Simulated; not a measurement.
**KNdTe2 (R-3m): how robust is the cRPA U?**

What does U in KNdTe2 (R-3m) depend on besides the window?

Calculated with an electronic-structure code; constrained RPA on LDA, plane waves, PAW.

**1. The starting structure**

Symmetry: R-3m, No. 166, trigonal system. The conventional cell has a = 4.578 Å, b = 4.578 Å, c = 24.439 Å, α = 90.00°, β = 90.00°, γ = 120.00°. K has 6 Te at 3.52 Å nearest. Nearest to Nd lie 6 Te at 3.17 Å. Nearest to Te lie 3 Nd at 3.17 Å and 3 K at 3.52 Å. Farther neighbours and most contacts between anions are not listed.

The cell and positions come from the Crystallography Open Database and are kept as given unless a step says otherwise. Spin-orbit coupling is left out unless a step names it. The default PAW set here is soft_2. Its files were made with PBE.

**2. Base: Nd f, bands v2 to c5, 4×4×4 mesh, medium accuracy**

Constrained RPA screens the interaction with every transition except those inside the target bands, which a later many-body model would treat itself.

input.yaml reads:

```yaml
crystal:
  lattice:
    - [-3.62417208, -6.86151906, 3.62417208]
    - [-3.62417208, -3.62417208, 6.86151906]
    - [-6.86151906, -3.62417208, 3.62417208]
  atoms:
    - { symbol: K, position: [0.5, 0.5, 0.5] }
    - { symbol: Nd, position: [0.0, 0.0, 0.0] }
    - { symbol: Te, position: [0.26155, 0.26155, 0.26155] }
    - { symbol: Te, position: [0.73845, 0.73845, 0.73845] }
kpoints:
  mp_grid: { grid: [8, 8, 8] }
hamiltonian:
  xc: lda
scf:
  occupations: { method: gaussian, width: 0.08 }
  n_extra_bands: 21
  max_iter: 150
output:
  crpa:
    kmesh: [4, 4, 4]
    target_bands: [v2, c5]
    projections: [{ species: Nd, l: f, shell: 4 }]
  local_orbitals:
    kmesh: [8, 8, 8]
    orbitals: [{ species: Nd, l: f, shell: 4 }]
    window: { bands: [v2, c5] }
    seedname: lo
```

Command:

```console
> dft run input.yaml --threads 4 --pin off --max-ram 9216MiB --backend cpu --events-out ev --progress --plain --runs-dir out
```

Numbers of over 12 decimals in the logs are rounded to 6 here.

Log:

```text
Nd: projections on atomic orbitals take those of the free atom [Kr 4d10] 4f4 5s2 5p6 5d0 6s2, of charge +0.00 (hamiltonian.pseudopotentials.projection_atoms); the dataset's partial waves leave at most 1.1e-3 of an orbital's norm unspanned inside its sphere
scf.n_extra_bands = 21 over 28 filled bands (N_el = 55.0): the run solves 49 bands
Engine: dft, aarch64-unknown-linux-gnu
Pseudopotentials: kind: paw
Pseudopotential: K, paw, valence charge 9, recommended cutoff 420 eV (normal), K.paw
Pseudopotential: Nd, paw, valence charge 14, recommended cutoff 420 eV (normal), Nd.paw
Pseudopotential: Te, paw, valence charge 16, recommended cutoff 420 eV (normal), Te.paw
Functional definition: SPW92
  exchange = slater_x
  correlation = pw_c
Crystal: 4 atoms, lattice volume = 147.877 Å³
Basis set: ecut = 420 eV, 2907 PW (Γ)
Bands: 49, of which v1, the nominal top of the filled ones, is band 28 counted from 1 (27 counted from 0)
Symmetry: 12 space group operations
Space group: R-3m (ITA 166), of the structure as read, at distance tolerance 5.3e-5 Å
k-points: 65 of 512
Non-local potential: K, projectors of the file, l = 0: 3, l = 1: 2, l = 2: 2
Non-local potential: Nd, projectors of the file, l = 0: 3, l = 1: 2, l = 2: 2, l = 3: 3
Non-local potential: Te, projectors of the file, l = 0: 2, l = 1: 2, l = 2: 2, l = 3: 2
PAW form: soft (Blöchl's): semilocal exchange-correlation on the pseudo side does not see the compensation charge
PAW frozen core: K, regenerated for the run's functional, and the local potential with it (the file was generated under x = pbe(κ = 0.804, μ = 0.219515), c = pbe(β = 0.066725))
PAW frozen core: Nd, regenerated for the run's functional, and the local potential with it (the file was generated under x = pbe(κ = 0.804, μ = 0.219515), c = pbe(β = 0.066725))
PAW frozen core: Te, regenerated for the run's functional, and the local potential with it (the file was generated under x = pbe(κ = 0.804, μ = 0.219515), c = pbe(β = 0.066725))
PAW one-centre angular grid: K, 110 points (default); XC on 64 Gauss nodes
PAW one-centre angular grid: Nd, 590 points (default); XC on 64 Gauss nodes
PAW one-centre angular grid: Te, 590 points (default); XC on 64 Gauss nodes
Initial density: superposition of atomic densities (neutral atoms: chi_scale 0, normalization atom), corrected by the library's trained network
Initial wavefunctions: pseudopotential atomic-orbital guess
Functional: x = slater, c = lda
SCF iter   1: F=—  HF=-22298.156624 eV  |F-HF|=—  |Δ(HF+E_count)|=         —  Δρ=6.58e-3  dr2=4.46e-2  ethr=1.77e-3  ⟨swp⟩=6.1  Hψ=14536  notcnv=0  defer=396
preconditioner: auto → LDOS  [metal: Δε(μ)=0.002 eV  Ē_g=10.320 eV  σ=0.080 eV  W_gap=0.01  n_scr=28 (ndim 8)  ℏωp=15.3 eV  f_vac=0.065  D(μ)=55.17/eV (n_scr^D=1352)  β→1.0]
[...]
NSCF: frozen V_eff on 13 k-points
[...]
cRPA screening: q 1/64
cRPA screening: q 2/64
cRPA screening: q 8/64 (q-point 3)
cRPA screening: q 11/64 (q-point 6)
cRPA screening: q 17/64 (q-point 7)
cRPA screening: q 29/64 (q-point 8)
cRPA screening: q 35/64 (q-point 11)
cRPA screening: q 38/64 (q-point 22)
cRPA screening: q 40/64 (q-point 23)
cRPA screening: q 46/64 (q-point 24)
cRPA screening: q 52/64 (q-point 27)
cRPA screening: q 58/64 (q-point 28)
cRPA screening: q 64/64 (q-point 43)
SCF converged after 14 iterations
Free energy (F): -22298.149090 eV
Harris-Foulkes:  -22298.149090 eV  (|F-HF|=2.04e-8)
Internal energy: -22297.970885 eV  (E = F + TS)
E sigma→0 (E₀):  -22298.059988 eV
Entropy (-TS):   -0.178205 eV (-44.551 meV/atom)
Fermi energy:    7.173741 eV
--- Per-component energies (eV) ---
  E_band       = -722.859557
  E_kinetic    = 977.108444
  E_local      = -4617.582578  (includes V_loc(G=0)·N_el)
  E_nonlocal   = -540.684010
  E_hartree    = 2449.751866
  E_xc         = -603.201518
  E_vxc        = -615.086759  (∫ρ·V_xc dr)
  E_paw        = -15380.504412  (= ΣΔE_a)
  E_vpaw       = -826.116789  (= ΣTr[D̂ρ^β])
  E_aug_tail   = -0.000386  (compensation charges beyond the density's cutoff)
  E_ewald      = -4585.184524
  E_core_change = 2.326232  (= ΣΔE_core)
  E_smearing   = -0.178205  (= −TS)
  E_closure    = 0.000000  (closes the sum)
  Σ components = -22298.149090   (vs F -22298.149090, Δ=0.00e0)
--- Band table (eV; the first three rows and the last of 65) ---
  k-point 0: bands = [... 24 lower, 6.1644, 6.1644, 7.1760, 7.2129, 7.2129, 7.2671, 7.6203, 7.6978, ... 17 higher]
  k-point 1: bands = [... 24 lower, 5.9720, 6.0660, 7.1809, 7.2108, 7.2117, 7.2619, 7.4319, 7.5540, ... 17 higher]
  k-point 2: bands = [... 24 lower, 5.8572, 5.8885, 7.1884, 7.2009, 7.2075, 7.2416, 7.2710, 7.4005, ... 17 higher]
  k-point 64: bands = [... 24 lower, 6.0679, 6.0679, 7.1646, 7.2118, 7.2118, 7.2671, 7.3914, 7.6268, ... 17 higher]
--- cRPA (band scheme, projected local orbitals): target bands 27..33 (1-based), 7 Wannier function(s), 4×4×4 mesh, 66 bands' worth read of 71 solved, ecut_chi 136.0 eV, v(q+G=0) probe_charge, pair densities all_electron ---
  bands read: the sum over 66 bands ends inside a degenerate multiplet in 2 slots, whose members it reads at an even weight; the widest, k=21: bands 66 to 67 (counted from 1) at 1/2 each
  χ-basis size per q: N_G = 521..556
  window electrons = 3.0000, filled by tetrahedron_uncorrected; constrained ε̄⁻¹(q = 0, 0) head = 0.151132; min gauge Gram eig = 0.6512
  Kanamori averages over each shell's own Wannier functions (sites counted from 0, functions from 1):
    Site 1, 4F, 7 of 7 f orbitals (Wannier functions 1, 2, 3, 4, 5, 6, 7; wannier90's mr 1, 2, 3, 4, 5, 6, 7):
      screened: U = 3.3142 eV, U' = 2.3142 eV, J = 0.4901 eV
      screened f-shell averages: U_bar = F0 = 2.4571 eV, J_bar = 0.6329 eV
      screened, to within: U = 3.7e-3 eV, U' = 3.7e-3 eV, J = 7.4e-4 eV
      screened f-shell averages, to within: U_bar = 2.4e-3 eV, J_bar = 9.5e-4 eV
      bare: V = 24.3993 eV, V' = 22.9949 eV, J = 0.6536 eV
      bare f-shell averages: V_bar = F0 = 23.1956 eV, J_bar = 0.8542 eV
  Hermiticity witness max|P − P†| over intra, direct and exchange elements: 1.78e-14 eV (screened), 4.55e-25 eV (bare)
  Reality witness max|Im| over intra, direct and exchange elements: 2.48e-16 eV (screened), 1.50e-18 eV (bare)
```

The job ended after 25 min (4 threads of Arm Neoverse V1, shared host; peak memory 1.7 GiB).

In the SCF lines HF is the Harris–Foulkes energy and dr2 the Hartree energy of the density residual, in eV; the loop may stop once dr2 is under the threshold and the program's other checks hold. Hψ counts applications of the Hamiltonian.

Numbers from this step:

* U: 3.314 eV
* U prime (inter-orbital): 2.314 eV
* J: 0.4901 eV
* bare V: 24.40 eV
* bare J: 0.6536 eV
* stated bound on U: 0.003647 eV
* U over bare V: 0.1358
* electrons in the window: 3.000
* head of the constrained inverse dielectric matrix: 0.1511
* least eigenvalue of the projection's overlap: 0.6512
* target functions: 7
* bands in the sums: 66
* r.m.s. miss of the model bands: 0.002091 eV
* width of the target bands: 0.5332 eV
* weight of the projected orbitals in the window: 0.9360

On the Nd f shell, screening brings the on-site interaction from 24.4 eV down to U = 3.31 eV.

**3. Changed: 2×2×2 mesh**

Edit input.yaml of step 2 so:

```diff
@@ -20,9 +20,4 @@
   crpa:
-    kmesh: [4, 4, 4]
+    kmesh: [2, 2, 2]
     target_bands: [v2, c5]
     projections: [{ species: Nd, l: f, shell: 4 }]
-  local_orbitals:
-    kmesh: [8, 8, 8]
-    orbitals: [{ species: Nd, l: f, shell: 4 }]
-    window: { bands: [v2, c5] }
-    seedname: lo
```

Log:

```text
[...]
Crystal: 4 atoms, lattice volume = 147.877 Å³
Basis set: ecut = 420 eV, 2907 PW (Γ)
Bands: 49, of which v1, the nominal top of the filled ones, is band 28 counted from 1 (27 counted from 0)
[... 1 set-up line as in the run before ...]
[...]
k-points: 65 of 512
[...]
SCF iter   1: F=—  HF=-22298.156624 eV  |F-HF|=—  |Δ(HF+E_count)|=         —  Δρ=6.58e-3  dr2=4.46e-2  ethr=1.77e-3  ⟨swp⟩=6.1  Hψ=14536  notcnv=0  defer=396
[...]
SCF iter  14: F=-22298.149090 eV  HF=-22298.149090 eV  |F-HF|=2.04e-8  |Δ(HF+E_count)|=   4.08e-9  Δρ=4.49e-6  dr2=1.29e-8  ethr=1.37e-10  ⟨swp⟩=2.0  Hψ=4228  notcnv=0
SCF 1 converged in 14 iterations: F = -22298.149090 eV  dr2 = 1.29e-8
[...]
NSCF: frozen V_eff on 4 k-points
[...]
cRPA screening: q 1/8
cRPA screening: q 2/8
cRPA screening: q 5/8 (q-point 4)
cRPA screening: q 8/8
SCF converged after 14 iterations
Free energy (F): -22298.149090 eV
[...]
Internal energy: -22297.970885 eV  (E = F + TS)
E sigma→0 (E₀):  -22298.059988 eV
Entropy (-TS):   -0.178205 eV (-44.551 meV/atom)
Fermi energy:    7.173741 eV
[...]
--- Band table (eV; the first three rows and the last of 65) ---
  k-point 0: bands = [... 24 lower, 6.1644, 6.1644, 7.1760, 7.2129, 7.2129, 7.2671, 7.6203, 7.6978, ... 17 higher]
  k-point 1: bands = [... 24 lower, 5.9720, 6.0660, 7.1809, 7.2108, 7.2117, 7.2619, 7.4319, 7.5540, ... 17 higher]
  k-point 2: bands = [... 24 lower, 5.8572, 5.8885, 7.1884, 7.2009, 7.2075, 7.2416, 7.2710, 7.4005, ... 17 higher]
  k-point 64: bands = [... 24 lower, 6.0679, 6.0679, 7.1646, 7.2118, 7.2118, 7.2671, 7.3914, 7.6268, ... 17 higher]
[...]
χ-basis size per q: N_G = 524..556
[...]
screened: U = 3.0853 eV, U' = 2.1233 eV, J = 0.4722 eV
      screened f-shell averages: U_bar = F0 = 2.2607 eV, J_bar = 0.6097 eV
      screened, to within: U = 4.2e-3 eV, U' = 4.2e-3 eV, J = 7.3e-4 eV
      screened f-shell averages, to within: U_bar = 3.0e-3 eV, J_bar = 9.4e-4 eV
      bare: V = 24.2602 eV, V' = 22.8673 eV, J = 0.6486 eV
      bare f-shell averages: V_bar = F0 = 23.0663 eV, J_bar = 0.8476 eV
[...]
```

Run time: 88 s. Hardware: 4 threads; peak memory 1.4 GiB.

Numbers from this step:

| Property | Result |
| --- | --- |
| U | 3.085 eV |
| U prime (inter-orbital) | 2.123 eV |
| J | 0.4722 eV |
| bare V | 24.26 eV |
| bare J | 0.6486 eV |
| stated bound on U | 0.004199 eV |
| U over bare V | 0.1272 |
| electrons in the window | 3.000 |
| head of the constrained inverse dielectric matrix | 0.1367 |
| least eigenvalue of the projection's overlap | 0.6512 |
| target functions | 7 |
| bands in the sums | 66 |
| width of the target bands | 0.5332 eV |
| weight of the projected orbitals in the window | 0.9360 |

On the Nd f shell, screening brings the on-site interaction from 24.3 eV down to U = 3.09 eV.

**4. Changed: a hybrid parent, which the program doesn't serve**

This step: constrained RPA on HSE06, plane waves, PAW.

Edit input.yaml of step 3 so:

```diff
@@ -13,3 +13,3 @@
 hamiltonian:
-  xc: lda
+  xc: hse06
 scf:
@@ -20,3 +20,3 @@
   crpa:
-    kmesh: [2, 2, 2]
+    kmesh: [4, 4, 4]
     target_bands: [v2, c5]
```

Log:

```text
Error: output.crpa with hamiltonian.xc: <hybrid> — the cRPA pass is not lent the exchange term, and with exact exchange the velocity is complete only between two filled bands or a filled and an empty one, where its q→0 head needs it between a partly filled band and a filled or an empty one too; use an LDA or GGA functional, or a τ-reading meta-GGA without exact exchange such as r2scan
```

Run time: 0.03 s. Hardware: 4 threads; peak memory 0.032 GiB.

The program refused the input before any cycle.

The program's message: “Error: output.crpa with hamiltonian.xc: <hybrid> — the cRPA pass is not lent the exchange term, and with exact exchange the velocity is complete only between two filled bands or a filled and an empty …”

The fault put into this input: a hybrid parent, which the program doesn't serve.

**5. Side by side**

Times are wall times on 4 threads of Arm Neoverse V1, shared host, good to a factor of about two.

```csv
run,bare V (eV),U (eV),J (eV),bound on U (eV),width (eV),time
target window,24.40,3.314,0.490,0.0036,0.53,25 min
2×2×2 mesh,24.26,3.085,0.472,0.0042,0.53,88 s
```

**6. Results**

```json
{"target window": "U 3.31 eV, J 0.49 eV", "2×2×2 mesh": "U 3.09 eV, J 0.47 eV"}
```

2×2×2 mesh moves U by −0.23 eV at 0.059 times the time. The printed bound covers the solver alone, not the mesh, and no denser mesh than the base was run. The parent state is non-magnetic and the interaction static (zero frequency); U depends on the window and the orbitals, so it belongs to this model alone.

[Paths, hosts, dates, memory and timing lines, banners, echoed tables and standing remarks are left out of the program output.]

[Logs are printed without paths, hosts, clocks, repeated set-up lines and the standing remarks that a program may print on its own settings, such as how far it seeks lower states.]

[Runs of the session that timed out or met a known fault of the program may be left out.]

[Hosts, paths, dates, database ids (printed as entryN), source tags and the programs' standing remarks are cut or masked in the printed files.]
